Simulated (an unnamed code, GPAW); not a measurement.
# Dielectric function and optical constants of SiSO (model structure)

Wanted: where SiSO (model structure) starts to absorb, how strongly, and its refractive index. The cell was made here by substitution or stacking, whether or not such a phase is known. It was built so: All C replaced by Si in the R3m structure of CSO. The cell is first relaxed with the unnamed code.

Calculated with GPAW 26.7.0; DFT, RPBE, plane-wave PAW (GPAW data sets), scalar-relativistic, RPA, optical limit.

## 1. The structure

The structure is trigonal, space group R3m (No. 160). Conventional cell: a = 7.428 Å, b = 7.428 Å, c = 6.845 Å, α = 90.00°, β = 90.00°, γ = 120.00°. Nearest to S lie 1 Si at 1.76 Å. Si has 1 O at 1.33 Å and 1 S at 1.76 Å nearest. Nearest to O lie 1 Si at 1.33 Å. All C replaced by Si in the R3m structure of CSO. Farther neighbours and most contacts between anions are not listed.

## 2. Relaxation

The structure was built or cut out here, so it is relaxed before any spectrum is computed.

This step: DFT, RPBE, plane-wave PAW, default files, scalar-relativistic, relaxation (unnamed code).

input.yaml reads:

```yaml
crystal:
  lattice:
    - [3.7140726463, 2.1443208421, 2.28157977]
    - [-3.7140726463, 2.1443208421, 2.28157977]
    - [0.0, -4.2886416843, 2.28157977]
  atoms:
    - { symbol: S, position: [0.541004, 0.541004, 0.541004] }
    - { symbol: Si, position: [0.797703, 0.797703, 0.797703] }
    - { symbol: O, position: [0.991493, 0.991493, 0.991493] }
kpoints:
  mp_grid: { grid: [5, 5, 5] }
scf:
  occupations: { method: fermi_dirac, width: 0.05 }
hamiltonian:
  xc: rpbe
output:
  forces: true
  stress: true
  write_density: true
  write_potential: true
  elf: true
  volumetric_format: npy
relax:
  f_tol: 0.02
  max_steps: 50
  cell: {}
```

Launch:

```
> dft run input.yaml --threads 1 --pin off --max-ram 4096MiB --backend cpu --events-out ev --progress --plain --runs-dir out
```

Numbers of over 12 decimals in the logs are rounded to 6 here.

The program printed:

```text
Engine: dft, aarch64-unknown-linux-gnu
Pseudopotentials: kind: paw
Pseudopotential: S, paw, valence charge 6, recommended cutoff 420 eV (normal), S.paw
Pseudopotential: Si, paw, valence charge 4, recommended cutoff 420 eV (normal), Si.paw
Pseudopotential: O, paw, valence charge 6, recommended cutoff 420 eV (normal), O.paw
Functional definition: RPBE
  parameter kappa = 0.804
  parameter beta = 0.066725
  exchange = rpbe_x(kappa = kappa, mu = beta*pi^2/3)
  correlation = pbe_c(beta = beta)
Crystal: 3 atoms, lattice volume = 109.025 Å³
Basis set: ecut = 420 eV, 2113 PW (Γ), exchange–correlation on 72×72×72 points (8 copies of the dense FFT grid, shifted against one another)
Bands: 12, of which v1, the nominal top of the filled ones, is band 8 counted from 1 (7 counted from 0)
Symmetry: 6 space group operations
Space group: R3m (ITA 160), of the structure as read, at distance tolerance 4.8e-5 Å
k-points: 19 of 125 (time reversal used)
Non-local potential: S, projectors of the file, l = 0: 2, l = 1: 2, l = 2: 2
Non-local potential: Si, projectors of the file, l = 0: 2, l = 1: 2, l = 2: 2
Non-local potential: O, projectors of the file, l = 0: 2, l = 1: 2, l = 2: 1
PAW form: soft (Blöchl's): semilocal exchange-correlation on the pseudo side does not see the compensation charge
PAW frozen core: S, regenerated for the run's functional, and the local potential with it (the file was generated under x = pbe(κ = 0.804, μ = 0.219515), c = pbe(β = 0.066725))
PAW frozen core: Si, regenerated for the run's functional, and the local potential with it (the file was generated under x = pbe(κ = 0.804, μ = 0.219515), c = pbe(β = 0.066725))
PAW frozen core: O, regenerated for the run's functional, and the local potential with it (the file was generated under x = pbe(κ = 0.804, μ = 0.219515), c = pbe(β = 0.066725))
PAW one-centre angular grid: S, 110 points (default); XC on 64 Gauss nodes
PAW one-centre angular grid: Si, 110 points (default); XC on 64 Gauss nodes
PAW one-centre angular grid: O, 110 points (default); XC on 64 Gauss nodes
Initial density: superposition of atomic densities (neutral atoms: chi_scale 0, normalization atom), corrected by the library's trained network
Initial wavefunctions: pseudopotential atomic-orbital guess
Functional: x = rpbe, c = pbe(β = 0.066725)
SCF iter   1: F=—  HF=-2110.564557 eV  |F-HF|=—  |Δ(HF+E_count)|=         —  Δρ=7.51e-3  dr2=4.98e-2  ethr=1.77e-3  ⟨swp⟩=7.5  Hψ=1948  notcnv=0
preconditioner: auto → none  [insulator: Δε(μ)=3.739 eV  Ē_g=9.631 eV  σ=0.050 eV  W_gap=1.00  n_scr=12 (ndim 8)  ℏωp=13.3 eV  f_vac=0.276  D(μ)=0.00/eV (n_scr^D=0)  ε∞_Penn≈2.9]
SCF iter   2: F=—  HF=-2110.549825 eV  |F-HF|=—  |Δ(HF+E_count)|=   1.47e-2  Δρ=4.67e-3  dr2=1.39e-2  ethr=3.11e-4  ⟨swp⟩=2.9  Hψ=612  notcnv=0
SCF iter   3: F=—  HF=-2110.547971 eV  |F-HF|=—  |Δ(HF+E_count)|=   1.85e-3  Δρ=2.17e-3  dr2=4.10e-3  ethr=8.67e-5  ⟨swp⟩=2.0  Hψ=456  notcnv=0
SCF iter   4: F=—  HF=-2110.548172 eV  |F-HF|=—  |Δ(HF+E_count)|=   2.01e-4  Δρ=9.08e-4  dr2=9.98e-4  ethr=2.56e-5  ⟨swp⟩=2.7  Hψ=402  notcnv=0
SCF iter   5: F=—  HF=-2110.548183 eV  |F-HF|=—  |Δ(HF+E_count)|=   1.10e-5  Δρ=2.35e-4  dr2=3.94e-5  ethr=6.24e-6  ⟨swp⟩=2.1  Hψ=354  notcnv=0
SCF iter   6: F=—  HF=-2110.548209 eV  |F-HF|=—  |Δ(HF+E_count)|=   2.61e-5  Δρ=5.03e-5  dr2=1.82e-6  ethr=2.46e-7  ⟨swp⟩=2.0  Hψ=337  notcnv=0
SCF iter   7: F=—  HF=-2110.548212 eV  |F-HF|=—  |Δ(HF+E_count)|=   3.22e-6  Δρ=1.52e-5  dr2=1.13e-7  ethr=1.14e-8  ⟨swp⟩=2.0  Hψ=349  notcnv=0
SCF iter   8: F=-2110.548212 eV  HF=-2110.548212 eV  |F-HF|=6.81e-9  |Δ(HF+E_count)|=   2.78e-7  Δρ=1.86e-6  dr2=2.28e-9  ethr=6.25e-10  ⟨swp⟩=9.0  Hψ=1430  notcnv=0
SCF 1 converged in 8 iterations: F = -2110.548212 eV  dr2 = 2.28e-9
  greatest PAW one-centre occupation: 0.895 electrons in one spin orbital (limit 2), on the O atom at site 2 (counted from 0), in its partial waves of l = 0
relax step   1: F+E_penalty+E_count = -2110.54821217 eV  Δ(F+E_penalty+E_count) = +0.000e0 eV  max|allowed force component| = 1.998e1 eV/Å  Δτ_max = 0.0000 Å  P = +20.150 GPa  Ω = 109.025 Å³  (8 SCF iters, dr2 threshold 1.00e-7 eV, accepted)
Crystal: 3 atoms, lattice volume = 109.511 Å³
Initial density: handed on by an earlier stage of this run
Initial wavefunctions: those handed on with the density
SCF iter   1: F=—  HF=-2112.726795 eV  |F-HF|=—  |Δ(HF+E_count)|=         —  Δρ=2.06e-2  dr2=5.28e-1  ethr=3.10e-3  ⟨swp⟩=7.0  Hψ=1544  notcnv=0
preconditioner: auto → none  [insulator: Δε(μ)=3.054 eV  Ē_g=8.748 eV  σ=0.050 eV  W_gap=1.00  n_scr=12 (ndim 8)  ℏωp=13.3 eV  f_vac=0.256  D(μ)=0.00/eV (n_scr^D=0)  ε∞_Penn≈3.3]
SCF iter   2: F=—  HF=-2112.625966 eV  |F-HF|=—  |Δ(HF+E_count)|=   1.01e-1  Δρ=1.48e-2  dr2=2.78e-1  ethr=3.10e-3  ⟨swp⟩=3.0  Hψ=656  notcnv=0
SCF iter   3: F=—  HF=-2112.569964 eV  |F-HF|=—  |Δ(HF+E_count)|=   5.60e-2  Δρ=5.50e-3  dr2=2.80e-2  ethr=1.74e-3  ⟨swp⟩=3.0  Hψ=442  notcnv=0
SCF iter   4: F=—  HF=-2112.564463 eV  |F-HF|=—  |Δ(HF+E_count)|=   5.50e-3  Δρ=1.85e-3  dr2=2.60e-3  ethr=1.75e-4  ⟨swp⟩=3.0  Hψ=575  notcnv=0
SCF iter   5: F=—  HF=-2112.564102 eV  |F-HF|=—  |Δ(HF+E_count)|=   3.61e-4  Δρ=6.07e-4  dr2=3.03e-4  ethr=1.62e-5  ⟨swp⟩=2.1  Hψ=381  notcnv=0
SCF iter   6: F=—  HF=-2112.564105 eV  |F-HF|=—  |Δ(HF+E_count)|=   2.73e-6  Δρ=1.95e-4  dr2=1.70e-5  ethr=1.89e-6  ⟨swp⟩=2.0  Hψ=380  notcnv=0
SCF iter   7: F=—  HF=-2112.564112 eV  |F-HF|=—  |Δ(HF+E_count)|=   7.37e-6  Δρ=2.75e-5  dr2=3.84e-7  ethr=1.06e-7  ⟨swp⟩=3.0  Hψ=411  notcnv=0
SCF iter   8: F=-2112.564112 eV  HF=-2112.564112 eV  |F-HF|=9.31e-9  |Δ(HF+E_count)|=   1.54e-7  Δρ=5.90e-6  dr2=1.06e-8  ethr=1.87e-9  ⟨swp⟩=8.8  Hψ=1382  notcnv=0
SCF 2 converged in 8 iterations: F = -2112.564112 eV  dr2 = 1.06e-8
  greatest PAW one-centre occupation: 0.888 electrons in one spin orbital (limit 2), on the O atom at site 2 (counted from 0), in its partial waves of l = 0
relax step   2: F+E_penalty+E_count = -2112.56411246 eV  Δ(F+E_penalty+E_count) = -2.016e0 eV  max|allowed force component| = 7.046e0 eV/Å  Δτ_max = 0.1319 Å  P = +5.597 GPa  Ω = 109.511 Å³  energy of the carried Pulay correction = -2.800e-4 eV  (8 SCF iters, dr2 threshold 3.00e-7 eV, accepted)
Crystal: 3 atoms, lattice volume = 113.679 Å³
Basis set: ecut = 420 eV, 2205 PW (Γ), exchange–correlation on 72×72×72 points (8 copies of the dense FFT grid, shifted against one another)
iter 1 solved again at ethr=1.18e-3 eV; its pass at ethr=3.10e-3 eV (dr2=1.88e-1 eV) is discarded
[...]
relax step   5: F+E_penalty+E_count = -2112.89591741 eV  Δ(F+E_penalty+E_count) = -3.525e-3 eV  max|allowed force component| = 4.385e-2 eV/Å  Δτ_max = 0.0081 Å  P = -0.039 GPa  Ω = 111.218 Å³  energy of the carried Pulay correction = -1.253e-3 eV  (6 SCF iters, dr2 threshold 3.00e-7 eV, accepted)
relax step   6: F+E_penalty+E_count = -2112.89688296 eV  Δ(F+E_penalty+E_count) = -9.655e-4 eV  max|allowed force component| = 4.940e-2 eV/Å  Δτ_max = 0.0049 Å  P = -0.066 GPa  Ω = 110.206 Å³  energy of the carried Pulay correction = -6.782e-4 eV  (6 SCF iters, dr2 threshold 1.20e-7 eV, accepted)
relax step   7: F+E_penalty+E_count = -2112.89810467 eV  Δ(F+E_penalty+E_count) = -1.222e-3 eV  max|allowed force component| = 7.663e-2 eV/Å  Δτ_max = 0.0067 Å  P = -0.052 GPa  Ω = 108.636 Å³  energy of the carried Pulay correction = +2.254e-4 eV  (6 SCF iters, dr2 threshold 1.53e-7 eV, accepted)
relax step   8: F+E_penalty+E_count = -2112.89841725 eV  Δ(F+E_penalty+E_count) = -3.126e-4 eV  max|allowed force component| = 3.811e-2 eV/Å  Δτ_max = 0.0008 Å  P = -0.038 GPa  Ω = 108.266 Å³  energy of the carried Pulay correction = +4.400e-4 eV  (5 SCF iters, dr2 threshold 3.00e-7 eV, accepted)
relax step   9: F+E_penalty+E_count = -2112.89923861 eV  Δ(F+E_penalty+E_count) = -8.214e-4 eV  max|allowed force component| = 1.926e-2 eV/Å  Δτ_max = 0.0022 Å  P = +0.014 GPa  Ω = 107.077 Å³  energy of the carried Pulay correction = +1.135e-3 eV  (6 SCF iters, dr2 threshold 9.08e-8 eV, accepted)
relax step  10: F+E_penalty+E_count = -2112.89933269 eV  Δ(F+E_penalty+E_count) = -9.408e-5 eV  max|allowed force component| = 1.373e-2 eV/Å  Δτ_max = 0.0000 Å  P = +0.012 GPa  Ω = 107.077 Å³  stress off target by 1.06e-1 GPa  SCF on the basis re-selected at this cell (its energy is not comparable with the rows above)  (7 SCF iters)
relax step  11: F+E_penalty+E_count = -2112.90104840 eV  Δ(F+E_penalty+E_count) = -1.716e-3 eV  max|allowed force component| = 9.037e-2 eV/Å  Δτ_max = 0.0100 Å  P = +0.069 GPa  Ω = 105.274 Å³  energy of the carried Pulay correction = +1.258e-3 eV  (7 SCF iters, dr2 threshold 2.80e-8 eV, accepted)
relax step  12: F+E_penalty+E_count = -2112.90109983 eV  Δ(F+E_penalty+E_count) = -5.144e-5 eV  max|allowed force component| = 7.037e-2 eV/Å  Δτ_max = 0.0066 Å  P = +0.050 GPa  Ω = 105.505 Å³  energy of the carried Pulay correction = +1.150e-3 eV  (5 SCF iters, dr2 threshold 3.00e-7 eV, accepted)
relax step  13: F+E_penalty+E_count = -2112.90103035 eV  Δ(F+E_penalty+E_count) = +6.948e-5 eV  max|allowed force component| = 1.650e-3 eV/Å  Δτ_max = 0.0050 Å  P = +0.006 GPa  Ω = 105.813 Å³  energy of the carried Pulay correction = +9.824e-4 eV  (5 SCF iters, dr2 threshold 3.00e-7 eV, accepted)
relax step  14: F+E_penalty+E_count = -2112.90098987 eV  Δ(F+E_penalty+E_count) = +4.048e-5 eV  max|allowed force component| = 7.897e-3 eV/Å  Δτ_max = 0.0044 Å  P = +0.003 GPa  Ω = 105.951 Å³  energy of the carried Pulay correction = +9.217e-4 eV  (8 SCF iters, accepted)
Basis set: ecut = 420 eV, 2037 PW (Γ), exchange–correlation on 64×64×64 points (8 copies of the dense FFT grid, shifted against one another)
iter 1 solved again at ethr=9.33e-7 eV; its pass at ethr=3.10e-3 eV (dr2=1.49e-4 eV) is discarded
SCF iter   1: F=—  HF=-2112.900177 eV  |F-HF|=—  |Δ(HF+E_count)|=         —  Δρ=7.23e-5  dr2=6.06e-7  ethr=9.33e-7  ⟨swp⟩=3.6  Hψ=2572  notcnv=0
preconditioner: auto → none  [insulator: Δε(μ)=2.693 eV  Ē_g=8.570 eV  σ=0.050 eV  W_gap=1.00  n_scr=12 (ndim 8)  ℏωp=13.5 eV  f_vac=0.201  D(μ)=0.00/eV (n_scr^D=0)  ε∞_Penn≈3.5]
SCF iter   2: F=—  HF=-2112.900319 eV  |F-HF|=—  |Δ(HF+E_count)|=   1.42e-4  Δρ=3.64e-5  dr2=3.03e-7  ethr=3.79e-9  ⟨swp⟩=2.0  Hψ=380  notcnv=0
SCF iter   3: F=—  HF=-2112.900353 eV  |F-HF|=—  |Δ(HF+E_count)|=   3.34e-5  Δρ=2.47e-5  dr2=4.63e-7  ethr=1.90e-9  ⟨swp⟩=2.0  Hψ=375  notcnv=0
SCF iter   4: F=—  HF=-2112.900360 eV  |F-HF|=—  |Δ(HF+E_count)|=   7.27e-6  Δρ=3.01e-6  dr2=2.24e-9  ethr=1.90e-9  ⟨swp⟩=2.1  Hψ=353  notcnv=0
SCF iter   5: F=—  HF=-2112.900360 eV  |F-HF|=—  |Δ(HF+E_count)|=   1.72e-7  Δρ=1.18e-6  dr2=3.54e-10  ethr=1.40e-11  ⟨swp⟩=2.1  Hψ=354  notcnv=0
SCF iter   6: F=—  HF=-2112.900360 eV  |F-HF|=—  |Δ(HF+E_count)|=   1.74e-8  Δρ=1.68e-7  dr2=4.78e-11  ethr=2.21e-12  ⟨swp⟩=2.0  Hψ=380  notcnv=0
SCF iter   7: F=-2112.900360 eV  HF=-2112.900360 eV  |F-HF|=1.36e-11  |Δ(HF+E_count)|=  1.59e-11  Δρ=8.04e-8  dr2=1.01e-11  ethr=1.00e-12  ⟨swp⟩=7.0  Hψ=1322  notcnv=0
SCF 15 converged in 7 iterations: F = -2112.900360 eV  dr2 = 1.01e-11
relax step  15: F+E_penalty+E_count = -2112.90036031 eV  Δ(F+E_penalty+E_count) = +6.296e-4 eV  max|allowed force component| = 9.276e-3 eV/Å  Δτ_max = 0.0000 Å  P = -0.009 GPa  Ω = 105.951 Å³  stress off target by 2.29e-2 GPa  SCF on the basis re-selected at this cell (its energy is not comparable with the rows above)  (7 SCF iters)
basis re-selected at this cell: Δ(F+E_penalty+E_count) = +6.296e-4 eV, ΔP = -0.012 GPa vs the last step (what re-selecting the basis moved, of the pressure what is left beyond the Pulay correction that the steps carried, after the strain that the cell walked since its last selection, with what the two solves' SCF thresholds leave and, on support functions, any second-order correction that the steps lacked; it is no measure of the basis error at this ecutwfc). The dense FFT grid was sized anew with the basis: this SCF ran on 32×32×32 points, the steps before it on 36×36×36, so part of this shift can come from that change (see relax.cell in the input reference). [rest of the remark cut]
SCF converged after 7 iterations
Free energy (F): -2112.900360 eV
Harris-Foulkes:  -2112.900360 eV  (|F-HF|=1.36e-11)
Internal energy: -2112.900360 eV  (E = F + TS)
E sigma→0 (E₀):  -2112.900360 eV
Fermi energy:    -0.774475 eV
--- Per-component energies (eV) ---
  E_band       = -110.838822
  E_kinetic    = 317.129341
  E_local      = -904.649944  (includes V_loc(G=0)·N_el)
  E_nonlocal   = 101.124411
  E_hartree    = 320.494332
  E_xc         = -224.179285
  E_vxc        = -224.085593  (∫ρ·V_xc dr)
  E_paw        = -1278.090209  (= ΣΔE_a)
  E_vpaw       = -41.348050  (= ΣTr[D̂ρ^β])
  E_aug_tail   = 0.002360  (compensation charges beyond the density's cutoff)
  E_ewald      = -444.649915
  E_core_change = -0.081453  (= ΣΔE_core)
  E_smearing   = -0.000000  (= −TS)
  E_closure    = 0.000000  (closes the sum)
  Σ components = -2112.900360   (vs F -2112.900360, Δ=0.00e0)
--- Forces (eV/Å), atoms counted from 1 ---
  atom   1  S     -0.00000000     0.00000000    -0.00370725
  atom   2  Si    -0.00000000    -0.00000000     0.00927574
  atom   3  O      0.00000000     0.00000000    -0.00556820
  max |Σ_I F_I| component: 2.94e-7 eV/Å
--- Stress (GPa, compression-positive) ---
       -0.022917       0.000000      -0.000000
        0.000000      -0.022917      -0.000000
       -0.000000      -0.000000       0.017650
  P = ⅓ Tr σ = -0.0094 GPa (-0.094 kbar)
--- Band table (eV; the first three rows and the last of 19) ---
  k-point 0: bands = [... 4 lower, -3.4321, -3.4321, -2.2904, -2.2904, 0.4829, 2.4484, 2.4484, 6.3617]
  k-point 1: bands = [... 4 lower, -3.5497, -3.4362, -2.3729, -2.2597, 0.8171, 2.4971, 2.6948, 6.3151]
  k-point 2: bands = [... 4 lower, -3.7087, -3.4423, -2.4764, -2.2100, 1.3459, 2.5824, 3.0447, 6.4175]
  k-point 18: bands = [... 4 lower, -3.8401, -3.8107, -2.4948, -2.4519, 1.8233, 3.1656, 3.1750, 6.7132]
--- Relaxed structure (13 steps of the walk, 13 accepted, 2 SCFs on fresh bases) ---
  F+E_penalty+E_count = -2112.90036031 eV   max|allowed force component| = 9.276e-3 eV/Å   (the final SCF, on the basis selected at the relaxed cell)
  cell:  # Å, volume = 105.9505 Å³
    - [3.556205, 2.053176, 2.418460]
    - [-3.556205, 2.053176, 2.418460]
    - [0, -4.106352, 2.418460]
  atoms:
    - { symbol: S, position: [0.527759, 0.527759, 0.527759] }
    - { symbol: Si, position: [0.795635, 0.795635, 0.795635] }
    - { symbol: O, position: [1.006807, 1.006807, 1.006807] }
```

The job ended after 49 s (1 thread of Arm Neoverse V1, shared host; peak memory 0.36 GiB).

Step by step:

```csv
step,energy less that of the first step (eV),largest force component (eV/Å),pressure (GPa),volume (Å³)
1,0.0000,19.9846,20.15,109.03
2,-2.0159,7.0459,5.60,109.51
3,-2.2988,2.4282,1.46,113.68
4,-2.3442,0.5233,0.22,112.42
5,-2.3477,0.0439,-0.04,111.22
6,-2.3487,0.0494,-0.07,110.21
7,-2.3499,0.0766,-0.05,108.64
8,-2.3502,0.0381,-0.04,108.27
9,-2.3510,0.0193,0.01,107.08
10*,-2.3511,0.0137,0.01,107.08
11,-2.3528,0.0904,0.07,105.27
12,-2.3529,0.0704,0.05,105.51
13,-2.3528,0.0016,0.01,105.81
14,-2.3528,0.0079,0.00,105.95
15*,-2.3521,0.0093,-0.01,105.95
```

Relaxation steps marked * repeat the geometry before them on a plane-wave basis chosen anew for their cell, so energy and pressure can jump there.

Forces are held to the 6 operations that the run works with; a distortion that breaks them can't arise in this run.

```csv
"conventional cell, symmetrised",before,after,change
a (Å),7.428,7.112,-4.3 %
b (Å),7.428,7.112,-4.3 %
c (Å),6.845,7.255,+6.0 %
volume (Å³/atom),36.34,35.32,-2.8 %
```

The atoms that moved most (Å, as changes of fractional coordinates times the final cell):

```csv
atom,dx,dy,dz,length
O3,0.000,0.000,0.111,0.111
S1,0.000,0.000,-0.096,0.096
Si2,0.000,0.000,-0.015,0.015
```

Final coordinates:

```xyz
3
Lattice="3.5562 2.0532 2.4185 -3.5562 2.0532 2.4185 0.0000 -4.1064 2.4185" Properties=species:S:1:pos:R:3 pbc="T T T"
S     0.0000    0.0000    3.8291
Si    0.0000    0.0000    5.7726
O     0.0000    0.0000    7.3048
```

The relaxation ends with a largest force component of 0.0093 eV/Å and a pressure of -0.01 GPa.

(Part 1 of 2 ends here.)

[Machine, clock and banner lines and Python warnings are left out of the logs.]

[Logs are printed without paths, hosts, clocks, repeated set-up lines and the standing remarks that a program may print on its own settings, such as how far it seeks lower states.]

[Hosts, paths, dates, database ids (printed as entryN), source tags and the programs' standing remarks are cut or masked in the printed files.]
